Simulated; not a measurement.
# Bands by layer and vacuum level of the (110) face of SrAlSi (18-atom slab)

How far below the vacuum do the levels of the (110) face of SrAlSi (18-atom slab) lie, and where along the normal do they sit?

Main program and level: unnamed code; DFT, PBEsol, plane-wave PAW, default files, scalar-relativistic.

This is a report of a sequence of runs, with most program output left out.

## 1. The starting structure

Symmetry: P-6m2, No. 187, hexagonal system. The conventional cell has a = 4.250 Å, b = 4.250 Å, c = 4.779 Å, α = 90.00°, β = 90.00°, γ = 120.00°. Nearest to Sr lie 6 Al at 3.43 Å and 6 Si at 3.43 Å. Nearest to Si lie 3 Al at 2.45 Å and 6 Sr at 3.43 Å. Nearest to Al lie 3 Si at 2.45 Å and 6 Sr at 3.43 Å. Farther neighbours are not listed.

## 2. The crystal that the slab is cut from

The crystal itself, as given and without relaxation, is the reference for what the surface changes.

The input, input.yaml:

```yaml
crystal:
  lattice:
    - [4.2497802178, 0.0, 0.0]
    - [-2.1248901089, 3.6804176291, 0.0]
    - [0.0, 0.0, 4.77949609]
  atoms:
    - { symbol: Sr, position: [0.0, 0.0, 0.0] }
    - { symbol: Si, position: [0.3333333333, 0.6666666667, 0.5] }
    - { symbol: Al, position: [0.6666666667, 0.3333333333, 0.5] }
kpoints:
  mp_grid: { grid: [6, 6, 6] }
scf:
  occupations: { method: fermi_dirac, width: 0.05 }
  n_extra_bands: 4
hamiltonian:
  xc: pbesol
  pseudopotentials: { kind: paw }
output:
  forces: true
  stress: true
```

The run is started by

```console
dft run input.yaml --threads 4 --pin off --max-ram 12288MiB --backend cpu --events-out ev --progress --plain --runs-dir out
```

It took 0.76 s on 4 threads of Arm Neoverse V2, shared host; peak memory 0.35 GiB; 2.5 s of CPU time.

This step gave:

```
free energy             : -4639.5014 eV
energy at zero smearing : -4639.4951 eV
smearing term TS        : 0.01250 eV
Fermi energy            : 7.123 eV
symmetry operations     : 12
pressure                : -1.343 GPa
```

The run ends at a pressure of -1.34 GPa.

## 3. Relaxing the atoms

System of this step: SrAlSi. The cell holds 18 atoms: 6 Sr, 6 Al and 6 Si. Cell: a = 4.779 Å, b = 7.361 Å, c = 26.624 Å, α = 90.0°, β = 90.0°, γ = 90.0°. It derives from SrAlSi. How the cell was made: stoichiometric; both faces alike. Regions: L1, 3 atoms (1 Al, 1 Sr and 1 Si); L2, 3 atoms (1 Al, 1 Sr and 1 Si); L3, 3 atoms (1 Si, 1 Al and 1 Sr); mid, 3 atoms (1 Sr, 1 Al and 1 Si); rest, 6 atoms (2 Si, 2 Sr and 2 Al). Vacuum lies along c.

The cut or typed positions aren't at rest, and spectra shift with geometry, so the relaxation comes first. 6 atoms are held to stand for the bulk.

The input, input.yaml:

```yaml
crystal:
  lattice:
    - [4.77949609, 0.0, 0.0]
    - [0.0, 7.3608352582, 0.0]
    - [0.0, 0.0, 26.6244505445]
  atoms:
    - { symbol: Sr, position: [0.0, 0.0, 0.699524316] }
    - { symbol: Al, position: [0.5, 0.333333333, 0.699524316] }
    - { symbol: Si, position: [0.5, 0.666666667, 0.699524316] }
    - { symbol: Sr, position: [0.0, 0.5, 0.619714589] }
    - { symbol: Al, position: [0.5, 0.833333333, 0.619714589] }
    - { symbol: Si, position: [0.5, 0.166666667, 0.619714589] }
    - { symbol: Sr, position: [0.0, 0.0, 0.539904863] }
    - { symbol: Al, position: [0.5, 0.333333333, 0.539904863] }
    - { symbol: Si, position: [0.5, 0.666666667, 0.539904863] }
    - { symbol: Sr, position: [0.0, 0.5, 0.460095137] }
    - { symbol: Al, position: [0.5, 0.833333333, 0.460095137] }
    - { symbol: Si, position: [0.5, 0.166666667, 0.460095137] }
    - { symbol: Si, position: [0.5, 0.666666667, 0.380285411] }
    - { symbol: Sr, position: [0.0, 0.0, 0.380285411] }
    - { symbol: Al, position: [0.5, 0.333333333, 0.380285411] }
    - { symbol: Sr, position: [0.0, 0.5, 0.300475684] }
    - { symbol: Al, position: [0.5, 0.833333333, 0.300475684] }
    - { symbol: Si, position: [0.5, 0.166666667, 0.300475684] }
kpoints:
  mp_grid: { grid: [6, 4, 1] }
scf:
  occupations: { method: fermi_dirac, width: 0.05 }
  n_extra_bands: 14
hamiltonian:
  xc: pbesol
  pseudopotentials: { kind: paw }
output:
  forces: true
  write_potential: true
  volumetric_format: []
relax:
  f_tol: 0.03
  max_steps: 45
  constraints: [{ sites: [6, 7, 8, 9, 10, 11] }]
```

Elapsed: 67 s, on 4 threads; peak memory 1.7 GiB.

The steps of the relaxation:

| step | energy less that of the first step (eV) | largest force component (eV/Å) |
| --- | --- | --- |
| 1 | 0.0000 | 0.4225 |
| 2 | -0.1816 | 0.1564 |
| 3 | -0.2044 | 0.0940 |
| 4 | -0.2064 | 0.0144 |
| 5 | -0.2064 | 0.0146 |

Forces are held to the 4 operations that the run works with; a distortion that breaks them can't arise in this run.

The atoms that moved most (Å):

| atom | dx | dy | dz | length |
| --- | --- | --- | --- | --- |
| Sr16 | 0.000 | -0.203 | -0.193 | 0.280 |
| Sr1 | 0.000 | -0.203 | 0.193 | 0.280 |
| Al17 | 0.000 | 0.000 | -0.129 | 0.129 |
| Al2 | 0.000 | 0.000 | 0.129 | 0.129 |
| Sr4 | 0.000 | -0.036 | 0.107 | 0.113 |
| Sr14 | 0.000 | -0.036 | -0.107 | 0.113 |
| Si13 | 0.000 | 0.012 | -0.026 | 0.028 |
| Si6 | 0.000 | 0.012 | 0.026 | 0.028 |

This step gave:

```
free energy               : -27832.4397 eV
energy at zero smearing   : -27832.4072 eV
smearing term TS          : 0.06513 eV
Fermi energy              : 1.409 eV
symmetry operations       : 4
work function, upper face : 3.801 eV
work function, lower face : 3.801 eV
```

The relaxation ends 11 meV an atom lower, with a largest force component of 0.015 eV/Å on the free atoms.

## 4. Layer-resolved bands, DOS and potential

The main run: bands along the zone's path, each state's share in the top and middle regions, the DOS and the planar potential.

The input, input.yaml:

```yaml
crystal:
  lattice:
    - [4.77949609, 0.0, 0.0]
    - [0.0, 7.3608352582, 0.0]
    - [0.0, 0.0, 26.6244505445]
  atoms:
    - { symbol: Sr, position: [0.0, -0.0275260015, 0.7067629668] }
    - { symbol: Al, position: [0.5, 0.3332725946, 0.7043821411] }
    - { symbol: Si, position: [0.5, 0.6696493009, 0.699216668] }
    - { symbol: Sr, position: [0.0, 0.4950431293, 0.6237397668] }
    - { symbol: Al, position: [0.5, 0.8309494745, 0.6203330269] }
    - { symbol: Si, position: [0.5, 0.1682388092, 0.620684954] }
    - { symbol: Sr, position: [0.0, 0.0, 0.539904863] }
    - { symbol: Al, position: [0.5, 0.333333333, 0.539904863] }
    - { symbol: Si, position: [0.5, 0.666666667, 0.539904863] }
    - { symbol: Sr, position: [0.0, 0.5, 0.460095137] }
    - { symbol: Al, position: [0.5, 0.833333333, 0.460095137] }
    - { symbol: Si, position: [0.5, 0.166666667, 0.460095137] }
    - { symbol: Si, position: [0.5, 0.6682388092, 0.379315046] }
    - { symbol: Sr, position: [0.0, -0.0049568707, 0.3762602332] }
    - { symbol: Al, position: [0.5, 0.3309494745, 0.3796669731] }
    - { symbol: Sr, position: [0.0, 0.4724739985, 0.2932370332] }
    - { symbol: Al, position: [0.5, 0.8332725946, 0.2956178589] }
    - { symbol: Si, position: [0.5, 0.1696493009, 0.300783332] }
kpoints:
  mp_grid: { grid: [8, 6, 1] }
scf:
  occupations: { method: fermi_dirac, width: 0.05 }
  n_extra_bands: 26
hamiltonian:
  xc: pbesol
  pseudopotentials: { kind: paw }
output:
  forces: true
  write_potential: true
  volumetric_format: []
  efg: { contact_densities: true }
  dos:
    projected:
      site_lists:
        layer_1: [1, 0, 2]
        layer_2: [4, 3, 5]
        layer_3: [8, 7, 6]
        middle: [9, 10, 11]
        other_layers: [12, 13, 14, 15, 16, 17]
    de: 0.05
    e_range: [-30, 12]
    method: { smearing: { sigma: 0.15, scheme: gaussian } }
  eigenstates:
    kpoints:
      - [0.5, 0.0, 0.0]
      - [0.45, 0.0, 0.0]
      - [0.4, 0.0, 0.0]
      - [0.35, 0.0, 0.0]
      - [0.3, 0.0, 0.0]
      - [0.25, 0.0, 0.0]
      # [... 28 more points ...]
      - [0.5, 0.125, 0.0]
      - [0.5, 0.0625, 0.0]
    e_range: [-8.0, 4.0]
    unfold:
      supercell_matrix: [[1, 0, 0], [0, 1, 0], [0, 0, 1]]
      layers:
        axis: 3
        edges: [0.149412, 0.41988, 0.41998, 0.580194, 0.580294, 0.856999]
```

Wall time 2.7 min (4 threads); peak memory 3.3 GiB; 11 min of CPU time.

Numbers from this step:

| Quantity | Value |
| --- | --- |
| free energy | -27832.4361 eV |
| energy at zero smearing | -27832.4022 eV |
| smearing term TS | 0.06774 eV |
| Fermi energy | 1.412 eV |
| zero of energy | Fermi level |
| share of occupied states in no projected shell | 0.0196 of the occupied states in the window |
| DOS at the Fermi level | 8.317 states/eV/cell |
| work function, upper face | 3.798 eV |
| work function, lower face | 3.798 eV |

A(k,E), total over k along the path and E. Zero: Fermi level.

Ten even steps from '0' (0.3 eV⁻¹) to '9' (11.1 eV⁻¹), each cell a mean:
```
7789999888788888777789765677677666677
7778777888898766678654455434445677667
7665445567754346777886444443333345677
4444444434456765555545543221122234444
1122223334444445433455443322223321111
1111112344444443333333454432222111111
2222334433333333333333322233333223322
3344443223334444443333334544445554433
5555555555655555556666543344444445555
4444445556665556665544333322222334444
3333333332223333344566655555554454333
3332333322222122222223455455555543333
4444332221111122200000012333333344444
1122222222222211011111222233332221111
2221111111110000122222222222222111222
0000000011111112221111111000011221100
2221111111111222111111122222222222222
2222222222222211111111100000000001112
0000000000000000000000000000000000000
0000000000000000000000000000000000000
2222222222222111000000001111111112222
2222221111111122222211122211111112222
```
Columns: k along the path (Å⁻¹) from 0 to 2.17 (not evenly spaced); rows upwards: E (eV) from -7.7 to 3.49.

A(k,E), top over k along the path and E. Zero: Fermi level.

Values in eV⁻¹, 12 rows by 16 columns, each cell a mean:
```
2.96 3.45 3.38 3.34 3.52 3.48 2.99 2.92 2.85 2.60 2.49 2.60 2.60 2.87 2.63 2.79
2.39 2.07 1.96 2.19 2.28 2.12 2.41 2.68 2.71 2.40 1.72 1.41 1.25 1.31 2.01 2.42
0.75 0.80 1.13 1.52 1.68 1.87 1.83 1.67 1.77 1.93 1.50 0.95 0.81 0.99 0.90 0.75
1.19 1.27 1.52 1.52 1.48 1.38 1.36 1.15 0.99 0.99 1.31 1.57 1.67 1.47 1.21 1.19
2.19 2.22 2.00 2.00 2.21 2.25 2.29 2.53 2.55 2.28 1.94 2.04 2.02 1.99 2.04 2.13
1.59 1.58 1.53 1.61 1.44 1.50 1.58 1.69 1.78 1.86 1.93 1.72 1.65 1.74 1.83 1.65
1.41 1.35 1.28 1.02 0.93 0.76 0.86 0.67 0.55 0.78 1.21 1.48 1.54 1.56 1.45 1.42
0.81 0.77 0.70 0.69 0.70 0.76 0.59 0.64 0.70 0.76 0.92 1.17 1.22 0.79 0.71 0.79
0.56 0.52 0.49 0.48 0.48 0.51 0.72 0.80 0.79 0.76 0.70 0.65 0.69 0.92 0.79 0.60
0.71 0.74 0.77 0.78 0.79 0.78 0.58 0.52 0.52 0.49 0.42 0.28 0.24 0.30 0.50 0.68
0.24 0.23 0.23 0.24 0.23 0.18 0.13 0.11 0.10 0.10 0.12 0.12 0.13 0.14 0.18 0.23
1.04 1.01 0.97 0.94 0.93 0.93 0.90 0.80 0.74 0.76 0.90 0.94 0.96 0.99 1.04 1.05
```
Columns: k along the path (Å⁻¹) from 0 to 2.17 (not evenly spaced); rows upwards: E (eV) from -7.7 to 3.49.

A(k,E), middle over k along the path and E. Zero: Fermi level.

Values in eV⁻¹, 12 rows by 16 columns, each cell a mean:
```
2.53 2.73 2.94 2.64 2.27 2.51 2.36 2.36 2.28 2.14 1.67 1.44 1.48 2.01 2.25 2.44
2.07 1.96 1.68 1.96 2.30 1.85 2.05 2.63 2.47 1.71 1.25 1.20 1.16 1.19 1.75 2.09
0.81 0.81 1.23 1.39 1.50 1.81 1.85 1.54 1.74 1.80 1.48 1.26 1.19 1.26 0.94 0.80
0.74 0.80 1.03 1.40 1.41 1.31 1.31 1.29 1.18 1.22 1.18 0.99 1.02 0.87 0.76 0.74
1.54 1.59 1.45 1.40 1.54 1.40 1.18 1.03 0.95 0.89 0.96 1.18 1.18 1.25 1.38 1.50
1.46 1.51 1.47 1.65 1.79 1.96 2.16 2.51 2.68 2.23 1.67 1.45 1.36 1.26 1.53 1.50
1.65 1.35 1.36 1.07 0.79 0.73 1.17 0.98 0.80 1.28 1.93 1.98 1.93 2.21 1.89 1.70
1.09 1.28 1.12 0.96 0.94 0.93 0.54 0.68 0.87 0.92 1.06 1.39 1.55 1.00 0.93 1.03
0.51 0.46 0.46 0.47 0.48 0.47 0.64 0.64 0.53 0.55 0.64 0.81 0.91 1.01 0.72 0.55
0.94 0.95 0.96 0.95 0.95 1.02 0.88 0.82 0.82 0.80 0.69 0.47 0.39 0.54 0.82 0.93
0.15 0.16 0.17 0.19 0.20 0.15 0.11 0.09 0.09 0.08 0.08 0.07 0.07 0.08 0.11 0.14
0.85 0.85 0.84 0.83 0.82 0.67 0.40 0.33 0.30 0.27 0.30 0.27 0.27 0.35 0.61 0.82
```
Columns: k along the path (Å⁻¹) from 0 to 2.17 (not evenly spaced); rows upwards: E (eV) from -7.7 to 3.49.

Peaks of A(k,E) at the labelled points: for each region the eleven nearest the zero at most, each over 6 % of that point's highest, and the highest may be left out; weight and spread sum the levels within three half widths or 0.3 eV, so near peaks share levels. Peaks of the spectral function, the first 40 of 132 rows:

| point | weight on | E (eV) | A (1/eV) | weight near the peak | rms spread of levels (eV) |
| --- | --- | --- | --- | --- | --- |
| X | total | -2.64 | 4.154 | 5 | 0.296 |
| X | total | -2.28 | 5.465 | 3 | 0.167 |
| X | total | -1.7 | 5.509 | 4 | 0.213 |
| X | total | -1.24 | 6.973 | 5 | 0.238 |
| X | total | -0.7 | 7.99 | 6 | 0.231 |
| X | total | -0.18 | 3.962 | 3 | 0.264 |
| X | total | 0.22 | 3.668 | 3 | 0.254 |
| X | total | 0.44 | 3.465 | 2 | 0.124 |
| X | total | 1.16 | 3.067 | 1 | 0 |
| X | total | 1.78 | 5.502 | 4 | 0.203 |
| X | total | 2.44 | 9.435 | 8 | 0.273 |
| X | top | -2.64 | 1.343 | 1.493 | 0.288 |
| X | top | -2.28 | 1.816 | 1.012 | 0.168 |
| X | top | -1.72 | 1.681 | 0.981 | 0.201 |
| X | top | -1.26 | 2.658 | 1.539 | 0.175 |
| X | top | -0.7 | 3.114 | 2.173 | 0.226 |
| X | top | -0.18 | 1.566 | 1.142 | 0.256 |
| X | top | 0.22 | 1.347 | 1.176 | 0.26 |
| X | top | 0.44 | 1.331 | 0.756 | 0.124 |
| X | top | 1.16 | 1.05 | 0.347 | 0 |
| X | top | 2.44 | 3.471 | 2.772 | 0.253 |
| X | top | 2.9 | 3.43 | 2.031 | 0.234 |
| X | middle | -2.94 | 2.628 | 1.509 | 0.149 |
| X | middle | -2.28 | 1.829 | 0.973 | 0.165 |
| X | middle | -1.68 | 2.194 | 1.183 | 0.177 |
| X | middle | -0.96 | 2.047 | 1.703 | 0.224 |
| X | middle | -0.7 | 1.759 | 1.651 | 0.237 |
| X | middle | 0.22 | 0.971 | 0.646 | 0.229 |
| X | middle | 1.16 | 0.963 | 0.305 | 0 |
| X | middle | 1.74 | 2.348 | 1.367 | 0.137 |
| X | middle | 2.02 | 1.864 | 2.175 | 0.288 |
| X | middle | 2.44 | 2.473 | 2.434 | 0.302 |
| X | middle | 2.86 | 3.406 | 2.403 | 0.249 |
| Γ | total | -2.86 | 3.033 | 2 | 0.182 |
| Γ | total | -2.5 | 3.197 | 3 | 0.3 |
| Γ | total | -2.14 | 3.188 | 2 | 0.186 |
| Γ | total | -1.3 | 8.457 | 7 | 0.212 |
| Γ | total | -0.94 | 7.543 | 8 | 0.267 |
| Γ | total | 0.02 | 4.847 | 2 | 0.065 |
| Γ | total | 0.62 | 6.648 | 4 | 0.177 |

The DOS has structure finer than the step of the table below, so its rows give means over 1 eV, whole bins alone (the curve runs from -19.9 to 3.27 eV). Peaks (eV: height): total -17.8: 37.7, -17.3: 62.2, -7.1: 9.03, -0.8: 14.8; Si 3p -5.1: 3.77, -4.2: 2.15, -1.7: 7.58, -0.8: 8.69; Al 3p -7.1: 2.07, -1.7: 4.26, -0.4: 5.02, 2.0: 3.76; Si 3s -7.8: 4.59, -7.1: 5.32, 2.0: 1.11; Al 3s -8.3: 1.17, -5.1: 3.42, -4.2: 1.70, 2.0: 1.39.

* holds the states left over by the projection beside any projected weight of its own. The DOS by E, zero at the Fermi level; means over each step; 7 of 9 lines; values in states/eV/cell:

| E (eV) | total | Si 3p | Al 3p | Si 3s | Al 3s | Sr 4d* | Sr 5s |
| --- | --- | --- | --- | --- | --- | --- | --- |
| -19 | 0 | 0 | 0 | 0 | 0 | 0 | 0 |
| -18 | 13.9 | 0.0673 | 0.0946 | 0.0109 | 0.0152 | 0 | 0.0113 |
| -17 | 22.1 | 0.133 | 0.214 | 0.0182 | 0.0341 | 0 | 0.0250 |
| -16 | 0 | 0 | 0 | 0 | 0 | 0 | 0 |
| -15 | 0 | 0 | 0 | 0 | 0 | 0 | 0 |
| -14 | 0 | 0 | 0 | 0 | 0 | 0 | 0 |
| -13 | 0 | 0 | 0 | 0 | 0 | 0 | 0 |
| -12 | 0 | 0 | 0 | 0 | 0 | 0 | 0 |
| -11 | 0 | 0 | 0 | 0 | 0 | 0 | 0 |
| -10 | 0.00289 | 4.2e-5 | 1.1e-4 | 0.00123 | 7.3e-4 | 0 | 7.5e-4 |
| -9 | 2.28 | 0.0667 | 0.194 | 1.07 | 0.589 | 0.00532 | 0.315 |
| -8 | 5.77 | 0.235 | 1.17 | 3.01 | 0.968 | 0.0215 | 0.278 |
| -7 | 3.95 | 0.155 | 0.881 | 2.29 | 0.464 | 0.0202 | 0.0988 |
| -6 | 0.244 | 0.107 | 0.0220 | 0.00944 | 0.0909 | 0.00183 | 0.00995 |
| -5 | 5.20 | 2.20 | 0.493 | 0.363 | 1.93 | 0.0469 | 0.116 |
| -4 | 3.69 | 1.48 | 0.605 | 0.393 | 0.985 | 0.0450 | 0.167 |
| -3 | 6.71 | 3.04 | 2.10 | 0.361 | 0.568 | 0.104 | 0.470 |
| -2 | 10.3 | 5.58 | 3.31 | 0.183 | 0.326 | 0.283 | 0.516 |
| -1 | 11.2 | 6.35 | 3.09 | 0.253 | 0.282 | 0.742 | 0.375 |
| 0 | 8.51 | 2.35 | 3.71 | 0.191 | 0.605 | 1.31 | 0.316 |
| 1 | 7.35 | 1.50 | 2.27 | 0.322 | 0.444 | 2.28 | 0.517 |
| 2 | 11.3 | 1.62 | 2.80 | 0.762 | 0.951 | 4.02 | 1.11 |

Sums over each group's atoms; a table of it gives point samples, which can step over narrow peaks. Table of DOS of the group by E, zero at the Fermi level; 7 of 35 lines; values in states/eV:

| E (eV) | other layers: Si 3p | other layers: Al 3p | layer 1: Si 3p | layer 3: Si 3p | middle: Si 3p | layer 2: Si 3p | other layers: Si 3s |
| --- | --- | --- | --- | --- | --- | --- | --- |
| -18 | 0.0394 | 0.0550 | 0.0265 | 4.5e-4 | 4.5e-4 | 0.0129 | 0.00617 |
| -16 | 0 | 0 | 0 | 0 | 0 | 0 | 0 |
| -14 | 0 | 0 | 0 | 0 | 0 | 0 | 0 |
| -12 | 0 | 0 | 0 | 0 | 0 | 0 | 0 |
| -10 | 0 | 0 | 0 | 0 | 0 | 0 | 0 |
| -8 | 0.0695 | 0.314 | 0.0339 | 0.0620 | 0.0620 | 0.0355 | 0.999 |
| -6 | 0.00137 | 4.4e-4 | 2.2e-4 | 0.00253 | 0.00253 | 0.00116 | 1.7e-4 |
| -4 | 0.429 | 0.128 | 0.152 | 0.160 | 0.160 | 0.277 | 0.118 |
| -2 | 1.68 | 1.11 | 0.689 | 1.06 | 1.06 | 0.995 | 0.0592 |
| 0 | 0.908 | 1.37 | 0.544 | 0.312 | 0.312 | 0.364 | 0.0758 |
| 2 | 0.639 | 1.15 | 0.354 | 0.275 | 0.275 | 0.285 | 0.274 |

Simulated valence spectra by photon energy, shown to 13 eV, since a deeper line would dwarf them at some energies; the 100 % can be that line's tail at the edge; this run's widths, added to any smearing of the DOS itself: Gaussian 0.2 eV, Lorentzian 0.2 eV plus 0.05 an eV of depth. Intensity against binding energy, zero at the Fermi level; values in % of the maximum within 13 eV:

| binding energy (eV) | 21.2 eV | 100 eV | 1486.7 eV | 5950 eV | 8047.8 eV |
| --- | --- | --- | --- | --- | --- |
| -1.0 | 2.74 | 2.72 | 3.38 | 2.67 | 2.54 |
| -0.5 | 6.24 | 5.45 | 5.25 | 3.85 | 3.69 |
| 0.0 | 50.6 | 34.5 | 25.7 | 16.3 | 15.8 |
| 0.5 | 94.3 | 78.5 | 49.6 | 30.4 | 29.6 |
| 1.0 | 86.6 | 91.5 | 49.7 | 28.6 | 27.8 |
| 1.5 | 65.7 | 80.7 | 42.9 | 24.0 | 23.5 |
| 2.0 | 50.5 | 72.2 | 42.6 | 28.2 | 28.3 |
| 2.5 | 36.4 | 55.5 | 40.1 | 30.4 | 30.6 |
| 3.0 | 30.0 | 47.9 | 40.8 | 33.8 | 34.2 |
| 3.5 | 22.6 | 35.7 | 37.4 | 32.8 | 33.1 |
| 4.0 | 20.2 | 31.2 | 38.4 | 33.8 | 33.5 |
| 4.5 | 22.8 | 34.6 | 44.9 | 39.5 | 39.0 |
| 5.0 | 29.6 | 43.7 | 58.6 | 51.5 | 50.8 |
| 5.5 | 16.8 | 24.6 | 36.3 | 32.4 | 32.0 |
| 6.0 | 6.53 | 10.6 | 19.5 | 18.2 | 17.9 |
| 6.5 | 7.90 | 14.6 | 28.9 | 27.9 | 27.6 |
| 7.0 | 22.0 | 43.2 | 81.1 | 79.4 | 79.1 |
| 7.5 | 25.8 | 48.0 | 96.7 | 95.8 | 95.6 |
| 8.0 | 25.2 | 43.2 | 96.4 | 96.9 | 97.0 |
| 8.5 | 19.6 | 31.9 | 77.0 | 78.5 | 78.8 |
| 9.0 | 11.7 | 18.3 | 49.4 | 50.8 | 51.0 |
| 9.5 | 4.82 | 7.78 | 25.1 | 25.2 | 24.9 |
| 10.0 | 2.18 | 3.80 | 16.4 | 15.8 | 15.2 |
| 10.5 | 1.32 | 2.50 | 14.6 | 13.8 | 13.0 |
| 11.0 | 0.915 | 1.93 | 14.9 | 13.8 | 12.9 |
| 11.5 | - | 1.64 | 16.2 | 14.9 | 13.8 |
| 12.0 | - | 1.51 | 18.3 | 16.8 | 15.5 |
| 12.5 | - | 1.48 | 21.5 | 19.7 | 18.0 |

Maxima picked by a test of local sharpness, so broad peaks and shoulders can be missing; peaks within 0.45 eV of a curve's cut are left out. Valence peaks, by row:

| photon energy (eV) | binding energy (eV) | height (% of the maximum within 13 eV) | main shell | its share (%) |
| --- | --- | --- | --- | --- |
| 21.2 | 7.8 | 26.24 | Si 3s | 62.01 |
| 21.2 | 7.25 | 26.65 | Si 3s | 65.26 |
| 21.2 | 5.05 | 30.23 | Al 3s | 45.56 |
| 21.2 | 4.3 | 23.93 | Al 3s | 39.11 |
| 21.2 | 0.75 | 100 | Sr 4d* | 63.91 |
| 100 | 17.5 | 52.89 | Sr 4p | 95.7 |
| 100 | 7.25 | 51.71 | Si 3s | 71.95 |
| 100 | 5.05 | 44.5 | Si 3p | 44 |
| 100 | 4.3 | 36.63 | Si 3p | 43.07 |
| 100 | 1.7 | 84.05 | Si 3p | 70.01 |
| 100 | 0.8 | 100 | Si 3p | 70.34 |
| 1487 | 17.4 | 1385 | Sr 4p | 99.87 |
| 1487 | 7.8 | 100 | Si 3s | 75.67 |
| 1487 | 7.3 | 98.32 | Si 3s | 78.42 |
| 1487 | 5.1 | 59.94 | Al 3s | 57.98 |
| 1487 | 4.3 | 46.44 | Al 3s | 49.26 |
| 1487 | 2.8 | 42.13 | Si 3s | 25.24 |
| 1487 | 1.75 | 46.64 | Si 3p | 41.33 |
| 1487 | 0.8 | 55.89 | Si 3p | 35.83 |
| 5950 | 17.4 | 1260 | Sr 4p | 99.87 |
| 5950 | 7.8 | 100 | Si 3s | 76.9 |
| 5950 | 7.3 | 96.78 | Si 3s | 79.81 |
| 5950 | 5.1 | 52.75 | Al 3s | 62.62 |
| 5950 | 4.3 | 40.83 | Al 3s | 52.74 |
| 5950 | 3.45 | 33.03 | Al 3s | 36.02 |
| 5950 | 2.9 | 34.21 | Si 3s | 31.74 |
| 5950 | 1.85 | 29.01 | Sr 5s | 30.4 |
| 5950 | 0.8 | 32.74 | Si 3s | 32.85 |
| 8048 | 17.4 | 1148 | Sr 4p | 99.86 |
| 8048 | 7.8 | 100 | Si 3s | 76.92 |
| 8048 | 7.3 | 96.52 | Si 3s | 79.92 |
| 8048 | 5.1 | 52.05 | Al 3s | 62.74 |
| 8048 | 4.3 | 40.36 | Al 3s | 52.7 |
| 8048 | 2.9 | 34.65 | Si 3s | 31.32 |
| 8048 | 1.85 | 28.86 | Sr 5s | 36.35 |
| 8048 | 0.8 | 31.79 | Si 3s | 33.79 |

The planar mean, electrostatic potential oscillates, so the rows of the table below give means over windows of 2.14 Å about each position, cut where the curve ends. Its maxima inside the range that stand out by 2 % of the span (Å: eV): 9.0: -0.430, 11.1: -0.623, 13.3: -0.898, 15.5: -0.623, 17.6: -0.430. Its minima: 7.8: -9.77, 10.1: -9.99, 12.3: -10.2, 14.3: -10.2, 16.6: -9.99, 18.8: -9.77.

From the Fermi level. Table of planar mean, electrostatic potential by z; means over each step:

| z (Å) | planar mean, electrostatic potential (eV) |
| --- | --- |
| 1.07 | 3.80 |
| 3.21 | 3.80 |
| 5.35 | 3.58 |
| 7.49 | -4.08 |
| 9.63 | -4.96 |
| 11.77 | -5.10 |
| 13.91 | -5.28 |
| 16.05 | -4.99 |
| 18.19 | -4.86 |
| 20.33 | 1.98 |
| 22.47 | 3.78 |
| 24.61 | 3.80 |

(Continued in part 2 of 2.)

[Logs are printed without paths, hosts, clocks, repeated set-up lines and the standing remarks that a program may print on its own settings, such as how far it seeks lower states.]

[Hosts, paths, dates, database ids (printed as entryN), source tags and the programs' standing remarks are cut or masked in the printed files.]

[Maps of the electrostatic potential energy from the program leave out the sawtooth potential of an applied field or a dipole correction, so their vacuum need not be flat; work functions include it.]
